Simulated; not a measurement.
# CaF2 (Fluorite, Fm-3m) under biaxial strain in the (001) plane, part 3 of 3

Aim: how do the optical modes of CaF2 (Fluorite, Fm-3m) shift and split under this strain?

DFT LDA, scalar-relativistic, plane waves, PAW; PAW set soft_1.

So far, mean high-frequency dielectric constant: step 4 (modes at rest) 2.37; step 6 (strain 4 %) 2.33.

## Step 8: Modes of this member: biaxial strain of -4 % in the (001) plane

The zone-centre modes follow for biaxial strain of -4 % in the (001) plane, with the response to a field.

Input file input.yaml:

```yaml
crystal:
  lattice:
    - [0.0, 2.5562581616, 2.7369711732]
    - [2.5562581616, 0.0, 2.7369711732]
    - [2.5562581616, 2.5562581616, 0.0]
  atoms:
    - { symbol: F, position: [0.25, 0.25, 0.25] }
    - { symbol: F, position: [0.75, 0.75, 0.75] }
    - { symbol: Ca, position: [0.0, 0.0, 0.0] }
kpoints:
  mp_grid: { grid: [8, 8, 8] }
hamiltonian:
  xc: lda
  pseudopotentials: { kind: paw, paw: { folder: soft_1 }, xc_functional: pbe }
scf:
  occupations: { method: fixed }
output:
  eigenvalues: true
phonons:
  method: dfpt
  dielectric: true
  rigid_motions: translations
```

On the command line:

```sh
$ dft run input.yaml --threads 4 --pin off --max-ram 10240MiB --backend cpu --events-out ev --progress --plain --runs-dir out
```

Numbers of over 12 decimals in the logs are rounded to 6 here.

The program printed:

```text
[...]
Crystal: 3 atoms, lattice volume = 35.769 Å³
Basis set: ecut = 420 eV, 717 PW (Γ), exchange–correlation on 54×54×54 points (8 copies of the dense FFT grid, shifted against one another)
Bands: 16, of which v1, the nominal top of the filled ones, is band 12 counted from 1 (11 counted from 0)
Symmetry: 16 space group operations
k-points: 260 of 512 (irreducible under 1 space group operation, time reversal used)
[...]
optical modes at Γ + LO–TO along q̂ = [1.0000, 0.0000, 0.0000]:
      ω (cm⁻¹)  modes    IR ((D/Å)²/amu)
[...]
optical modes at Γ + LO–TO along q̂ = [0.0000, 1.0000, 0.0000]:
      ω (cm⁻¹)  modes    IR ((D/Å)²/amu)
[...]
optical modes at Γ + LO–TO along q̂ = [0.0000, 0.0000, 1.0000]:
      ω (cm⁻¹)  modes    IR ((D/Å)²/amu)
        310.27      2            13.0650
        327.80      1             0.0000
        390.38      2             0.0000
        529.17      1             7.3417
[key lines of the parts left out:]
SCF converged after 9 iterations
Free energy (F): -3366.581680 eV
Fermi energy:    4.447127 eV
```

The job ended after 70 s (4 threads of Intel Xeon at 2.50GHz (Skylake/Cascade Lake), shared host; peak memory 0.8 GiB; 3.7 min of CPU time).

Numbers from this step:

```
sum-rule residual before enforcement                    : 4.07e-5 eV/Å²
miss of the charge sum rule                             : 2.17e-5 e
highest optical mode at the zone centre (no LO-TO term) : 390.4 cm⁻¹
lowest optical zone-centre mode                         : 310.3 cm⁻¹
mean high-frequency dielectric constant                 : 2.412
largest Born charge (third of the trace)                : 2.397 e
mean static dielectric constant                         : 6.528
top of the zone-centre spectrum with the field          : 529.2 cm⁻¹
```

Without the LO-TO term. Patterns of degenerate modes are one choice out of their space. Modes at Γ, with each element's share of the kinetic energy:

| mode | frequency (cm⁻¹) | symmetry | F % | Ca % |
| --- | --- | --- | --- | --- |
| 1 | 0.0 | acoustic | 49 | 51 |
| 2 | 0.0 | acoustic | 49 | 51 |
| 3 | 0.0 | acoustic | 49 | 51 |
| 4 | 310.3 | Eu | 51 | 49 |
| 5 | 310.3 | Eu | 51 | 49 |
| 6 | 320.8 | A2u | 51 | 49 |
| 7 | 327.8 | B1g | 100 | 0 |
| 8 | 390.4 | Eg | 100 | 0 |
| 9 | 390.4 | Eg | 100 | 0 |

Transverse modes. Lines of the infrared spectrum (strongest = 100):

| position (cm⁻¹) | label | relative intensity |
| --- | --- | --- |
| 310 | Eu | 100 |
| 321 | A2u | 56 |
| 328 | B1g | 0.0 |
| 390 | Eg | 0.0 |

Without the LO-TO term the lowest optical mode is real, 310 cm⁻¹, and the highest lies at 390.4 cm⁻¹.

## Step 9: The series together

The members are set side by side, also those not shown above.

Stress is positive in compression; energies are extrapolated to zero smearing, and E0 is that at rest; the axis is the normal of the plane; the edges not held and the atoms are relaxed in each cell. State of the crystal along the series:

| strain (%) | in-plane stress (GPa) | free strain along [001] (%) | E - E0 (meV/atom) | gap on mesh (eV) | ε∞ along the axis | ε∞ across the axis, mean | ε0 along the axis | ε0 across the axis, mean | largest Born charge in size, a third of the trace (e) | top mode with the field, highest of q along x, y and z (cm⁻¹) |
| --- | --- | --- | --- | --- | --- | --- | --- | --- | --- | --- |
| -4 | 9.289 | 2.787 | 27.88 | 7.397 | 2.472 | 2.382 | 6.726 | 6.429 | 2.397 | 529.2 |
| -3 | 6.768 | 2.044 | 15.44 | 7.435 | 2.444 | 2.379 | 6.824 | 6.591 | 2.392 | 518.3 |
| -2 | 4.385 | 1.329 | 6.782 | 7.442 | 2.418 | 2.376 | 6.946 | 6.782 | 2.388 | 507.6 |
| -1 | 2.13 | 0.6442 | 1.68 | 7.422 | 2.393 | 2.373 | 7.094 | 7.006 | 2.384 | 497.1 |
| 0 | -0.008845 | 0 | 0 | 7.379 | 2.37 | 2.37 | 7.272 | 7.272 | 2.38 | 486.8 |
| 1 | -2.024 | -0.6215 | 1.651 | 7.222 | 2.347 | 2.367 | 7.479 | 7.583 | 2.377 | 480.3 |
| 2 | -3.93 | -1.203 | 6.347 | 7.055 | 2.326 | 2.364 | 7.721 | 7.952 | 2.374 | 473.5 |
| 3 | -5.73 | -1.748 | 14.06 | 6.882 | 2.306 | 2.361 | 8.002 | 8.391 | 2.371 | 466.4 |
| 4 | -7.424 | -2.256 | 24.54 | 6.705 | 2.287 | 2.359 | 8.327 | 8.92 | 2.368 | 459.1 |

Without the LO-TO term; optical modes are counted from below at rest and tracked from member to member by their patterns, and modes that stay within 0.3 cm⁻¹ of each other stand once; labels, where given, are those at rest, then, where named, those of the strained cell; the edges not held and the atoms are relaxed in each cell. Optical modes along the series:

| strain (%) | optical mode 1 T1u to A2u single part (cm⁻¹) | optical mode 2 T1u to Eu pair part (cm⁻¹) | optical mode 3 T2g to Eg pair part (cm⁻¹) | optical mode 4 T2g single part (cm⁻¹) |
| --- | --- | --- | --- | --- |
| -4 | 320.8 | 310.3 | 390.4 | 327.8 |
| -3 | 310.2 | 303.1 | 377.3 | 330.7 |
| -2 | 299.5 | 295.3 | 364.4 | 333.5 |
| -1 | 288.7 | 286.9 | 351.6 | 336.2 |
| 0 | 277.9 | 277.9 | 338.8 | 338.8 |
| 1 | 267 | 268.3 | 326.1 | 341.5 |
| 2 | 256.2 | 258.2 | 313.4 | 344.1 |
| 3 | 245.4 | 247.4 | 300.7 | 346.7 |
| 4 | 234.6 | 236.1 | 288 | 349.1 |

Value and slope at zero strain of a cubic (a lower polynomial where under five rows exist) through the rows within 2 % of rest. Slopes at rest:

| mode | frequency (cm⁻¹) | shift per percent of strain (cm⁻¹) | shift per GPa of compressive stress (cm⁻¹) |
| --- | --- | --- | --- |
| optical mode 1 T1u to A2u single part | 277.9 | -10.86 | 5.23 |
| optical mode 2 T1u to Eu pair part | 277.9 | -9.3 | 4.48 |
| optical mode 3 T2g to Eg pair part | 338.8 | -12.73 | 6.13 |
| optical mode 4 T2g single part | 338.8 | 2.65 | -1.28 |

## Step 10: What came out

- members: 9
- highest optical mode at the zone centre (no LO-TO term), at rest: 338.8 cm⁻¹
- biaxial modulus in the (001) plane: 208 GPa
- optical mode 1 T1u to A2u single part, shift per percent: -10.86 cm⁻¹
- optical mode 2 T1u to Eu pair part, shift per percent: -9.30 cm⁻¹
- optical mode 3 T2g to Eg pair part, shift per percent: -12.73 cm⁻¹
- optical mode 4 T2g single part, shift per percent: 2.65 cm⁻¹

What this shows: The stress changes by 2.08 GPa for each percent, a biaxial modulus of 208 GPa in the (001) plane. For each percent the free edge responds with -0.63 %. The strain lowers the symmetry: the level at 338.8 cm⁻¹ splits, into 390.4 and 327.8 cm⁻¹ at -4 %. The fastest shift in the table of slopes is -12.7 cm⁻¹ for each percent (optical mode 3 T2g to Eg pair part), or 6.1 cm⁻¹ for each GPa of compressive stress. For small strain, the measured shift of a line that Raman or infrared light can see, divided by its slope, estimates the stress, if the state of stress is of this kind. For infrared-active modes these slopes hold for the transverse lines; longitudinal ones carry the field and shift otherwise. These are harmonic frequencies at zero temperature: anharmonic shifts, linewidths and thermal expansion are left out. The PAW files were made for PBE; the program adapts parts of them to the functional of the run, but their partial waves stay those of PBE, an approximation that was not tested in this session. Only the zone centre was solved, so an instability at another wavevector cannot show here.

[Logs are printed without paths, hosts, clocks, repeated set-up lines and the standing remarks that a program may print on its own settings, such as how far it seeks lower states.]

[Hosts, paths, dates, database ids (printed as entryN), source tags and the programs' standing remarks are cut or masked in the printed files.]
